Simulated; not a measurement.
# Predicting a coupling of FePt3 (Isoferroplatinum) from a short series in added charge

One exchange coupling of FePt3 (Isoferroplatinum) was computed for several values of added charge. Fit a simple law to all rows but one, and predict the row left out.

Method: PBEsol; plane-wave spin-polarised DFT, collinear, default PAW files, exchange couplings from one run's states.

In doubt: couplings from runs with rigid moments are approximate, which bears on exchange couplings and what follows from them.

### 1. The starting structure

It takes space group Pm-3m (No. 221, cubic). The conventional cell has a = 3.864 Å, b = 3.864 Å, c = 3.864 Å, α = 90.00°, β = 90.00°, γ = 90.00°. Nearest to Fe lie 12 Pt at 2.73 Å. Nearest to Pt lie 4 Fe at 2.73 Å and 8 Pt at 2.73 Å. Pt has 4 Fe at 2.73 Å and 8 Pt at 2.73 Å nearest. Farther neighbours are not listed.

### 2. The reference run

The input, input.yaml:

```yaml
crystal:
  lattice:
    - [3.864, 0.0, 0.0]
    - [0.0, 7.728, 0.0]
    - [0.0, 3.864, 3.864]
  atoms:
    - { symbol: Fe, position: [0.0, 0.0, 0.0], spin: 3.2 }
    - { symbol: Fe, position: [0.0, 0.5, 0.0], spin: -3.2 }
    - { symbol: Pt, position: [0.0, 0.0, 0.5] }
    - { symbol: Pt, position: [0.0, 0.5, 0.5] }
    - { symbol: Pt, position: [0.5, 0.75, 0.5] }
    - { symbol: Pt, position: [0.5, 0.25, 0.5] }
    - { symbol: Pt, position: [0.5, 0.25, 0.0] }
    - { symbol: Pt, position: [0.5, 0.75, 0.0] }
magnetization:
  spin_polarized: true
kpoints:
  mp_grid: { grid: [10, 5, 10] }
  band_path:
    path:
      - [0.0, 0.0, 0.0]
      - [0.0, -0.5, 0.0]
      - [0.0, -1.0, -0.5]
      - [0.0, 0.0, 0.0]
      - [-0.5, 0.0, 0.0]
      - [-0.5, -0.5, 0.0]
      - [-0.5, -1.0, -0.5]
    npoints: 11
hamiltonian:
  xc: pbesol
scf:
  occupations: { method: fermi_dirac, width: 0.15 }
  lower_state_search: "off"
output:
  write_bands: true
  eigenstates:
    nscf_kmesh: { grid: [10, 5, 10] }
    top_band: c140
    exchange_couplings: { magnetic: [{ species: Fe }], moments: rigid }
checkpoint:
  read: ground.run
```

On the command line:

```bash
$ dft run input.yaml --threads 2 --pin off --max-ram 5120MiB --backend cpu --events-out ev --progress --plain --runs-dir out
```

Numbers of over 12 decimals in the logs are rounded to 6 here.

What it wrote:

```text
[...]
k-point 0 ↑: bands = [... 66 lower, 22.1744, 22.6594, 22.6746, 22.6746, 22.7424, 22.8977, 22.8977, 23.6528, ... 15 higher]
  k-point 1 ↑: bands = [... 66 lower, 21.9674, 22.0535, 22.0881, 22.6750, 22.6871, 22.7754, 22.8984, 23.0479, ... 15 higher]
  k-point 2 ↑: bands = [... 66 lower, 21.4813, 21.5185, 21.7193, 21.7349, 22.5931, 22.6528, 22.6759, 22.8539, ... 15 higher]
  k-point 71 ↓: bands = [... 66 lower, 21.0035, 21.3072, 21.3198, 21.7012, 21.8321, 22.5229, 22.5521, 22.7743, ... 15 higher]
[key lines of the parts left out:]
SCF converged after 2 iterations
Magnetization: 0.0000 μB (70.0000 up, 70.0000 down)
Free energy (F): -83202.466835 eV
Fermi energy:    22.067949 eV
```

The job ended after 5 min (2 threads of Arm Neoverse V1, shared host; peak memory 2 GiB; 10 min of CPU time).

The state is antiferromagnetic, the couplings are taken by the formula for rigid moments, and E = −Σ J_ij e_i·e_j over ordered pairs of unit vectors. The series follows the Fe–Fe pairs at 5.46 Å that are the strongest in this run (other pairs at that distance have -5.35 to -5.35 meV and are not followed). The other runs add or remove electrons against a uniform background charge and converge the same order anew.

### 3. The series

| added electrons n (a cell) | J (meV) | mean-field temperature (K) | largest moment (μB) | cheapest rotation on the mesh | gap |
| --- | --- | --- | --- | --- | --- |
| -1 | -9.213 | 526 | 3.30 | negative | none |
| -0.5 | -8.682 | 447 | 3.25 | negative | none |
| -0.2 | ? | ? | ? | ? | ? |
| 0 | -7.931 | 350 | 3.21 | negative | none |
| +0.2 | -7.584 | 310 | 3.19 | negative | none |
| +0.5 | -7.028 | 269 | 3.16 | negative | none |
| +1 | -6.035 | 273 | 3.10 | not negative | none |

The cheapest rotation is the lowest energy of a small turn of the moments; a negative one marks a state that is not the lowest by its couplings. Wanted: J at added electrons n = -0.2.

### 4. The fit

J follows the band filling; over a short range a straight line is the first thing to try: |J| = a + b n.

| x = n | y = \|J\| | x − x̄ | y − ȳ | fit |
| --- | --- | --- | --- | --- |
| -1 | 9.213 | -1.03 | 1.47 | 9.392 |
| -0.5 | 8.682 | -0.533 | 0.937 | 8.595 |
| 0 | 7.931 | -0.0333 | 0.186 | 7.799 |
| 0.2 | 7.584 | 0.167 | -0.162 | 7.480 |
| 0.5 | 7.028 | 0.467 | -0.718 | 7.002 |
| 1 | 6.035 | 0.967 | -1.71 | 6.205 |

With x̄ = 0.03333 and ȳ = 7.745, least squares gives b = Σ(x − x̄)(y − ȳ)/Σ(x − x̄)² = -1.594 and a = ȳ − b x̄ = 7.799. At x = -0.2 the line gives y = 8.117, so J = -8.12 meV.

### 5. Summary of results

```
J predicted by the fit                     : -8.12 meV
J of the withheld run                      : -8.25 meV
mean-field temperature of the withheld run : 390 K
largest moment of the withheld run         : 3.23 μB
its cheapest rotation and gap              : negative, none
```

The fit predicts -8.12 meV, and the withheld run gave -8.25 meV: a miss of 1.6 %. The line holds the rows used within 3 % of J. The size of J changes by -1.6 meV for each added electron a cell. In 6 of the 7 runs the program gave no Tyablikov temperature (state not lowest). Where the cheapest rotation is negative the state is not the lowest by its own couplings, or nearly so, and the mean-field temperature can be that of another order; the fit is made on J alone.

To bear in mind: Couplings at rigid moments can miss size and sign. Doping is by a uniform background charge. Temperatures are mean-field values for classical spins, which lie above the model's own transition. Against total energies, these couplings put the other orders at -5.4 meV («antiferro q=(0,0,1/2) +−», self-consistent 14), 92 meV («ferro +», self-consistent 68) and 89 meV («antiferro q=(1/2,1/2,1/2) +−», self-consistent 103) a magnetic atom above «antiferro q=(0,1/2,1/2) +−» (free energies at a smearing of 0.15 eV; pairs out to 10.9 Å, the last 1 Å of which moves the sums by up to 1.0e-4 meV; q in fractions of the reciprocal vectors of the smallest cell). The cell is a database entry; whether it is the phase that this substance takes at low temperature was not checked, so the results belong to this structure alone. The program's own search for lower states was off in the run that this rests on.

[Logs and program files are shortened in this print: banners, set-up blocks, solver, clock and traceback lines can be left out without a mark of their own.]

[Logs are printed without paths, hosts, clocks, repeated set-up lines and the standing remarks that a program may print on its own settings, such as how far it seeks lower states.]

[Hosts, paths, dates, database ids (printed as entryN), source tags and the programs' standing remarks are cut or masked in the printed files.]

[Where a cell is said to come from a database of computed structures, the database is the Materials Project.]
